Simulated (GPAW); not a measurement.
Consider Ag3SI (Pm-3m).

```cif
data_structure
_symmetry_space_group_name_H-M 'P 1'
_symmetry_Int_Tables_number 1
_cell_length_a 4.8900
_cell_length_b 4.8900
_cell_length_c 4.8900
_cell_angle_alpha 90.000
_cell_angle_beta 90.000
_cell_angle_gamma 90.000
_cell_volume 116.93
loop_
_atom_site_label
_atom_site_type_symbol
_atom_site_fract_x
_atom_site_fract_y
_atom_site_fract_z
_atom_site_occupancy
I1 I 0.00000 0.00000 0.00000 1
Ag2 Ag 0.50000 0.00000 0.50000 1
Ag3 Ag 0.00000 0.50000 0.50000 1
Ag4 Ag 0.50000 0.50000 0.00000 1
S5 S 0.50000 0.50000 0.50000 1
```

Absorber: atom 1, with 12 Ag at 3.46 Å (cuboctahedral, site symmetry m-3m). Method: GPAW, LDA, full core hole (charged cell), 10-atom cell with 6.9 Å between holes, 4×4×4 k points, dipole transitions, Gaussian full width 10.6 eV.

Question: Where do the maxima of the I K edge fall?

Main maxima up to 27 eV above the zero (height): 20.0 eV (1.35). A K edge sees empty p states on the absorber. 

The I K spectrum (energy from the lowest empty level; intensity scaled to a mean of 1 over the first 20 eV):

| E (eV) | intensity |
| --- | --- |
| -2.00 | 0.32 |
| -1.25 | 0.39 |
| -0.50 | 0.46 |
| 0.25 | 0.54 |
| 1.00 | 0.61 |
| 1.75 | 0.68 |
| 2.50 | 0.74 |
| 3.25 | 0.80 |
| 4.00 | 0.84 |
| 4.75 | 0.87 |
| 5.50 | 0.90 |
| 6.25 | 0.91 |
| 7.00 | 0.92 |
| 7.75 | 0.92 |
| 8.50 | 0.93 |
| 9.25 | 0.94 |
| 10.00 | 0.95 |
| 10.75 | 0.97 |
| 11.50 | 1.00 |
| 12.25 | 1.04 |
| 13.00 | 1.08 |
| 13.75 | 1.12 |
| 14.50 | 1.16 |
| 15.25 | 1.20 |
| 16.00 | 1.24 |
| 16.75 | 1.28 |
| 17.50 | 1.30 |
| 18.25 | 1.32 |
| 19.00 | 1.34 |
| 19.75 | 1.34 |
| 20.50 | 1.34 |
| 21.25 | 1.34 |
| 22.00 | 1.32 |
| 22.75 | 1.30 |
| 23.50 | 1.28 |
| 24.25 | 1.26 |
| 25.00 | 1.23 |
| 25.75 | 1.21 |
| 26.50 | 1.19 |
| 27.25 | 1.16 |
| 28.00 | 1.15 |
| 28.75 | 1.13 |
| 29.50 | 1.12 |
| 30.25 | 1.11 |
| 31.00 | 1.10 |
| 31.75 | 1.10 |

The script folds with a Gaussian, whereas the core hole's own line is a Lorentzian, so the onset is too steep and the first peak too high. Lifetime broadening is put in by hand, and intensities beyond about 20 eV depend on it and on the partial waves. The structure is a published determination, not relaxed.

Run times and hardware (GPAW, LDA, Ag3SI, cutoff 430 eV), all on 4 MPI ranks of Intel Xeon Platinum 8375C at 2.90GHz (Ice Lake), shared host:

| run | atoms | k-mesh | spectrum's k-mesh | empty bands | core hole | wall time |
| --- | --- | --- | --- | --- | --- | --- |
| SCF | 5 | 5×5×5 | – | – | – | 8.1 s |
| core-level spectrum | 10 | 4×4×4 | 4×4×4 | 142 | FCH | 45 s |

[Banner, clock and machine lines of the logs are left out without a mark of their own.]

[Logs are printed without paths, hosts, clocks, repeated set-up lines and the standing remarks that a program may print on its own settings, such as how far it seeks lower states.]

[Hosts, paths, dates, database ids (printed as entryN), source tags and the programs' standing remarks are cut or masked in the printed files.]

[Lists of maxima count a maximum above −3 eV only where it reaches 4 % of the highest in the window and stands out from its surroundings by 2 % of it (1.5 % where it reaches 55 %); shoulders and weaker maxima are passed over, and of the rest the first, up to two pre-edge ones and the few strongest are named.]
